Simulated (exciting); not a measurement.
**Core excitons at the S K edge of Ag3SI**

How far do the exchange and direct terms reshape the S K edge of Ag3SI?

Calculated with exciting sodium; X-ray absorption, core-level Bethe-Salpeter equation, exchange and statically screened direct term, Tamm-Dancoff, all-electron LAPW+lo LDA.

This is a report of a sequence of runs, with most program output left out.

### 1. The structure

Symmetry: Pm-3m, No. 221, cubic system. Conventional cell: a = 4.890 Å, b = 4.890 Å, c = 4.890 Å, α = 90.00°, β = 90.00°, γ = 90.00°. Nearest to I lie 12 Ag at 3.46 Å. Ag has 2 S at 2.44 Å and 4 I at 3.46 Å and 8 Ag at 3.46 Å nearest. S has 6 Ag at 2.44 Å nearest. Farther neighbours and most contacts between anions are not listed.

Structure file:

```cif
data_structure
_symmetry_space_group_name_H-M 'P 1'
_symmetry_Int_Tables_number 1
_cell_length_a 4.8900
_cell_length_b 4.8900
_cell_length_c 4.8900
_cell_angle_alpha 90.000
_cell_angle_beta 90.000
_cell_angle_gamma 90.000
_cell_volume 116.93
loop_
_atom_site_label
_atom_site_type_symbol
_atom_site_fract_x
_atom_site_fract_y
_atom_site_fract_z
_atom_site_occupancy
I1 I 0.00000 0.00000 0.00000 1
Ag2 Ag 0.50000 0.00000 0.50000 1
Ag3 Ag 0.00000 0.50000 0.50000 1
Ag4 Ag 0.50000 0.50000 0.00000 1
S5 S 0.50000 0.50000 0.50000 1
```

Differences between curves are given as r.m.s. difference over r.m.s. height.

### 2. The self-consistent potential

The species files are the program's own, with muffin-tin radii set in the input.

The input, input.xml:

```
<input>
  <title>Ag3SI</title>
  <structure speciespath="." autormt="false" epslat="1.0e-5">
    <crystal>
      <basevect>9.2407607477 0.0000000000 0.0000000000</basevect>
      <basevect>0.0000000000 9.2407607477 0.0000000000</basevect>
      <basevect>0.0000000000 0.0000000000 9.2407607477</basevect>
    </crystal>
    <species speciesfile="I.xml" rmt="2.300">
      <atom coord="0.0000000000 0.0000000000 0.0000000000"/>
    </species>
    <species speciesfile="Ag.xml" rmt="2.240">
      <atom coord="0.5000000000 0.0000000000 0.5000000000"/>
      <atom coord="0.0000000000 0.5000000000 0.5000000000"/>
      <atom coord="0.5000000000 0.5000000000 0.0000000000"/>
    </species>
    <species speciesfile="S.xml" rmt="2.242">
      <atom coord="0.5000000000 0.5000000000 0.5000000000"/>
    </species>
  </structure>
  <groundstate do="fromscratch" xctype="LDA_PW" ngridk="3 3 3" rgkmax="7" gmaxvr="14" nempty="8" swidth="0.001" maxscl="100" epsengy="1e-5"/>
</input>
```

Command:

```sh
> OMP_NUM_THREADS=1 mpirun -n 4 exciting
```

Run time: 33 s. Hardware: 4 MPI ranks of Arm Neoverse V2, shared host.

The warnings file holds hints only, no warning.

The mesh shows a gap of 0.85 eV. Core levels (Dirac, from the valence top):

| atom | level | energy (eV) |
| --- | --- | --- |
| S | 1s1/2 | -2391.0 |
| S | 2s1/2 | -204.8 |
| S | 2p1/2 | -151.4 |
| S | 2p3/2 | -150.1 |

### 3. A richer basis for the empty states

Each species file gets more local orbitals, built from u and its energy derivative at 0.15 Ha and u at 0.9 Ha.

input.xml is that of step 2.

The input, SPECIES.xml, added lines:

```
<lo l="L">  <!-- L = 0, 1, 2 -->
  <wf matchingOrder="0" trialEnergy="0.1500" searchE="false"/>
  <wf matchingOrder="1" trialEnergy="0.1500" searchE="false"/>
  <wf matchingOrder="0" trialEnergy="0.9000" searchE="false"/>
</lo>
```

Command:

```sh
> OMP_NUM_THREADS=1 mpirun -n 4 exciting
```

Elapsed: 33 s, on 4 MPI ranks.

Against the first ground state the total energy moves by -8 meV an atom and the gap by 0.00 eV.

### 4. Screening, kernels and BSE for S atom 5

The absorber has 6 Ag at 2.44 Å (octahedral, site symmetry m-3m).

input.xml: that of step 3 with these lines changed.

```diff
@@ -20,3 +20,20 @@
   </structure>
-  <groundstate do="fromscratch" xctype="LDA_PW" ngridk="3 3 3" rgkmax="7" gmaxvr="14" nempty="8" swidth="0.001" maxscl="100" epsengy="1e-5"/>
+  <groundstate do="skip" xctype="LDA_PW" ngridk="3 3 3" rgkmax="7" gmaxvr="14" nempty="8" swidth="0.001" maxscl="100" epsengy="1e-5"/>
+  <xs xstype="BSE" ngridk="3 3 3" ngridq="3 3 3" vkloff="0.097 0.273 0.493" rgkmax="7" nempty="44" gqmax="3" lmaxapwwf="5" lmaxemat="2" broad="0.01654" tevout="true">
+    <energywindow intv="87.454 89.071" points="439"/>
+    <screening screentype="full" nempty="72"/>
+    <BSE xas="true" xasspecies="3" xasatom="1" xasedge="K" bsetype="singlet" nstlxas="1 40"/>
+    <qpointset>
+      <qpoint>0 0 0</qpoint>
+    </qpointset>
+    <plan>
+      <doonly task="xsgeneigvec"/>
+      <doonly task="writepmatxs"/>
+      <doonly task="scrgeneigvec"/>
+      <doonly task="scrwritepmat"/>
+      <doonly task="screen"/>
+      <doonly task="scrcoulint"/>
+      <doonly task="exccoulint"/>
+    </plan>
+  </xs>
 </input>
```

The input, input.xml for the last start (plan only):

```
  <plan>
    <doonly task="bse"/>
  </plan>
```

Command:

```sh
> OMP_NUM_THREADS=1 mpirun -n 4 exciting
> OMP_NUM_THREADS=4 exciting
```

The job ended after 10 min (4 MPI ranks).

Wall time by task: xsgeneigvec 7 s, writepmatxs 5.8 s, scrgeneigvec 4.8 s, scrwritepmat 4 s, screen 49 s, scrcoulint 1.7 min, exccoulint 7 min, bse 6 s.

The S K spectrum of S atom 5 (energy from the Kohn–Sham onset, core level to the lowest empty state found on the meshes used, 2391.74 eV; the ground-state mesh sets it, and the shifted mesh has its lowest transition 0.35 eV above it; Im ε scaled to the maximum of the singlet run; cut below the end of the band set):

| E (eV) | Im ε |
| --- | --- |
| -3.0 | 0.02 |
| -2.5 | 0.03 |
| -2.0 | 0.03 |
| -1.5 | 0.05 |
| -1.0 | 0.06 |
| -0.5 | 0.10 |
| 0.0 | 0.18 |
| 0.5 | 0.37 |
| 1.0 | 0.63 |
| 1.5 | 0.87 |
| 2.0 | 1.00 |
| 2.5 | 0.77 |
| 3.0 | 0.70 |
| 3.5 | 0.71 |
| 4.0 | 0.67 |
| 4.5 | 0.55 |
| 5.0 | 0.33 |
| 5.5 | 0.28 |
| 6.0 | 0.27 |
| 6.5 | 0.26 |
| 7.0 | 0.28 |
| 7.5 | 0.25 |
| 8.0 | 0.22 |
| 8.5 | 0.28 |
| 9.0 | 0.32 |
| 9.5 | 0.30 |
| 10.0 | 0.29 |
| 10.5 | 0.27 |
| 11.0 | 0.27 |
| 11.5 | 0.31 |
| 12.0 | 0.32 |
| 12.5 | 0.30 |
| 13.0 | 0.28 |
| 13.5 | 0.22 |
| 14.0 | 0.21 |
| 14.5 | 0.17 |
| 15.0 | 0.16 |
| 15.5 | 0.13 |
| 16.0 | 0.13 |
| 16.5 | 0.15 |
| 17.0 | 0.17 |
| 17.5 | 0.19 |
| 18.0 | 0.18 |
| 18.5 | 0.17 |
| 19.0 | 0.19 |

Maxima (height): 1.9 eV (1.00), 3.3 eV (0.72), 7.1 eV (0.29), 8.9 eV (0.32), 11.9 eV (0.33) and 17.6 eV (0.20).

The Hamiltonian has 2160 rows. The lowest groups of eigenvalues and the brightest ones, on the scale above (the program counts from the shifted mesh's onset, 0.35 eV higher). Core spinors bring spin-forbidden partners, so dark means forbidden by spin or by symmetry, and the shifted mesh splits states that symmetry would keep together:

| energy (eV) | states within 10 meV | relative strength |
| --- | --- | --- |
| -0.046 | 2 | 0.0072 |
| 0.242 | 2 | 0.088 |
| 0.490 | 2 | 0.034 |
| 0.593 | 2 | 0.42 |
| 0.697 | 2 | 0.031 |
| 0.809 | 2 | 0.081 |
| 0.940 | 2 | 0.64 |
| 1.462 | 2 | 0.77 |
| 1.919 | 2 | 0.70 |
| 2.036 | 2 | 0.53 |
| 2.063 | 2 | 1.00 |
| 2.463 | 2 | 0.46 |
| 3.446 | 2 | 0.69 |

### 5. Independent particles

input.xml: that of step 4 with these lines changed.

```diff
@@ -24,3 +24,3 @@
     <screening screentype="full" nempty="72"/>
-    <BSE xas="true" xasspecies="3" xasatom="1" xasedge="K" bsetype="singlet" nstlxas="1 40"/>
+    <BSE xas="true" xasspecies="3" xasatom="1" xasedge="K" bsetype="IP" nstlxas="1 40"/>
     <qpointset>
@@ -29,9 +29,3 @@
     <plan>
-      <doonly task="xsgeneigvec"/>
-      <doonly task="writepmatxs"/>
-      <doonly task="scrgeneigvec"/>
-      <doonly task="scrwritepmat"/>
-      <doonly task="screen"/>
-      <doonly task="scrcoulint"/>
-      <doonly task="exccoulint"/>
+      <doonly task="bse"/>
     </plan>
```

Command:

```sh
> OMP_NUM_THREADS=4 exciting
```

Elapsed: 1.5 s, on 4 threads.

Maxima (height): 3.2 eV (0.52), 4.9 eV (0.73), 7.6 eV (0.35), 10.3 eV (0.33) and 13.3 eV (0.43); 1 lower ones aren't listed. The spectrum differs from the singlet run by 55 % r.m.s. Moving the earlier curve by +1.6 eV leaves 32 %. The highest maximum lies at 4.9 eV (0.73), against 1.9 eV (1.00).

### 6. Exchange alone

input.xml: that of step 5 with these lines changed.

```diff
@@ -24,3 +24,3 @@
     <screening screentype="full" nempty="72"/>
-    <BSE xas="true" xasspecies="3" xasatom="1" xasedge="K" bsetype="IP" nstlxas="1 40"/>
+    <BSE xas="true" xasspecies="3" xasatom="1" xasedge="K" bsetype="RPA" nstlxas="1 40"/>
     <qpointset>
```

Command:

```sh
> OMP_NUM_THREADS=4 exciting
```

The job ended after 6 s (4 threads).

Maxima (height): 3.2 eV (0.52), 4.9 eV (0.73), 7.6 eV (0.35), 10.3 eV (0.33) and 13.3 eV (0.43); 1 lower ones aren't listed. The spectrum is that of the independent-particle run within 1 %.

### 7. Another input

In this try the input is made faulty on purpose, to show what that does.

input.xml: that of step 6 with these lines changed.

```diff
@@ -23,4 +23,4 @@
     <energywindow intv="87.454 89.071" points="439"/>
-    <screening screentype="full" nempty="72"/>
-    <BSE xas="true" xasspecies="3" xasatom="1" xasedge="K" bsetype="RPA" nstlxas="1 40"/>
+    <screening screentype="full" nempty="3"/>
+    <BSE xas="true" xasspecies="3" xasatom="1" xasedge="K" bsetype="singlet" nstlxas="1 40"/>
     <qpointset>
@@ -29,3 +29,6 @@
     <plan>
-      <doonly task="bse"/>
+      <doonly task="scrgeneigvec"/>
+      <doonly task="scrwritepmat"/>
+      <doonly task="screen"/>
+      <doonly task="scrcoulint"/>
     </plan>
```

The input, input.xml for the last start (plan only):

```
  <plan>
    <doonly task="bse"/>
  </plan>
```

Command:

```sh
> OMP_NUM_THREADS=1 mpirun -n 4 exciting
> OMP_NUM_THREADS=4 exciting
```

The job ended after 2.2 min (4 MPI ranks).

The input has a fault: far too few empty states in the screening. The spectrum differs from the singlet run by 50 % r.m.s. Moving the earlier curve by -0.8 eV leaves 27 %. The highest maximum lies at 1.1 eV (1.45), against 1.9 eV (1.00). The first bright state moves from 0.24 to 0.10 eV. Too few states underscreen, so the attraction is too strong.

| E (eV) | first run | this run |
| --- | --- | --- |
| -3.0 | 0.02 | 0.03 |
| -2.0 | 0.03 | 0.06 |
| -1.0 | 0.06 | 0.13 |
| 0.0 | 0.18 | 0.50 |
| 1.0 | 0.63 | 1.40 |
| 2.0 | 1.00 | 0.76 |
| 3.0 | 0.70 | 0.63 |
| 4.0 | 0.67 | 0.47 |
| 5.0 | 0.33 | 0.22 |
| 6.0 | 0.27 | 0.22 |
| 7.0 | 0.28 | 0.24 |
| 8.0 | 0.22 | 0.20 |
| 9.0 | 0.32 | 0.28 |
| 10.0 | 0.29 | 0.24 |
| 11.0 | 0.27 | 0.24 |
| 12.0 | 0.32 | 0.27 |
| 13.0 | 0.28 | 0.21 |
| 14.0 | 0.21 | 0.17 |
| 15.0 | 0.16 | 0.13 |
| 16.0 | 0.13 | 0.11 |
| 17.0 | 0.17 | 0.16 |
| 18.0 | 0.18 | 0.15 |
| 19.0 | 0.19 | 0.16 |

### 8. From independent particles to the full kernel

| level | curve passes 0.15 (eV) | highest maximum (eV) | its height |
| --- | --- | --- | --- |
| IP | 1.1 | 4.9 | 0.73 |
| RPA | 1.1 | 4.9 | 0.73 |
| singlet | -0.1 | 1.9 | 1.00 |

| E (eV) | IP | RPA | singlet |
| --- | --- | --- | --- |
| -3.0 | 0.01 | 0.01 | 0.02 |
| -2.0 | 0.02 | 0.02 | 0.03 |
| -1.0 | 0.02 | 0.02 | 0.06 |
| 0.0 | 0.05 | 0.05 | 0.18 |
| 1.0 | 0.14 | 0.14 | 0.63 |
| 2.0 | 0.30 | 0.29 | 1.00 |
| 3.0 | 0.49 | 0.49 | 0.70 |
| 4.0 | 0.53 | 0.53 | 0.67 |
| 5.0 | 0.72 | 0.72 | 0.33 |
| 6.0 | 0.40 | 0.40 | 0.27 |
| 7.0 | 0.29 | 0.29 | 0.28 |
| 8.0 | 0.29 | 0.29 | 0.22 |
| 9.0 | 0.29 | 0.29 | 0.32 |
| 10.0 | 0.32 | 0.32 | 0.29 |
| 11.0 | 0.29 | 0.29 | 0.27 |
| 12.0 | 0.36 | 0.36 | 0.32 |
| 13.0 | 0.41 | 0.41 | 0.28 |
| 14.0 | 0.34 | 0.34 | 0.21 |
| 15.0 | 0.27 | 0.27 | 0.16 |
| 16.0 | 0.19 | 0.19 | 0.13 |
| 17.0 | 0.21 | 0.21 | 0.17 |
| 18.0 | 0.25 | 0.25 | 0.18 |
| 19.0 | 0.23 | 0.23 | 0.19 |

### 9. Summary of results

* absorber and edge: S K, atom 5
* surroundings: 6 Ag at 2.44 Å (octahedral, site symmetry m-3m)
* first bright state: 0.24 eV from the Kohn–Sham onset, on this mesh
* highest maximum: 1.9 eV
* cost of the BSE run: 10 min on 4 MPI ranks of Arm Neoverse V2, shared host; the last task ran on as many threads

Is a core exciton bound? Undecided on this mesh: the first bright state (over 5 % of the brightest) lies at 0.24 eV from the Kohn–Sham onset and at -0.10 eV from the lowest bare transition of its own mesh; weaker or dark states reach down to -0.05 eV. Exchange alone changes the independent-particle spectrum by 0.1 % r.m.s. A mesh of 27 points doesn't converge binding energies, and fine structure above the first lines is partly noise of the mesh. The kernel cutoff is low for a compact core orbital, so the effect of exchange is a lower bound. The zero comes from the unshifted 3×3×3 ground-state mesh; it is exact only where the band minimum lies on that mesh. The Kohn–Sham onset, 2392 eV, is no photon energy (tabulated edge of the element: 2472 eV): the scale needs a rigid shift. No quasiparticle correction widens the gap or stretches the bands. Vibrations and energy-dependent lifetimes are left out. The structure is a published determination, not relaxed.

[Logs are printed without paths, hosts, clocks, repeated set-up lines and the standing remarks that a program may print on its own settings, such as how far it seeks lower states.]

[Hosts, paths, dates, database ids (printed as entryN), source tags and the programs' standing remarks are cut or masked in the printed files.]
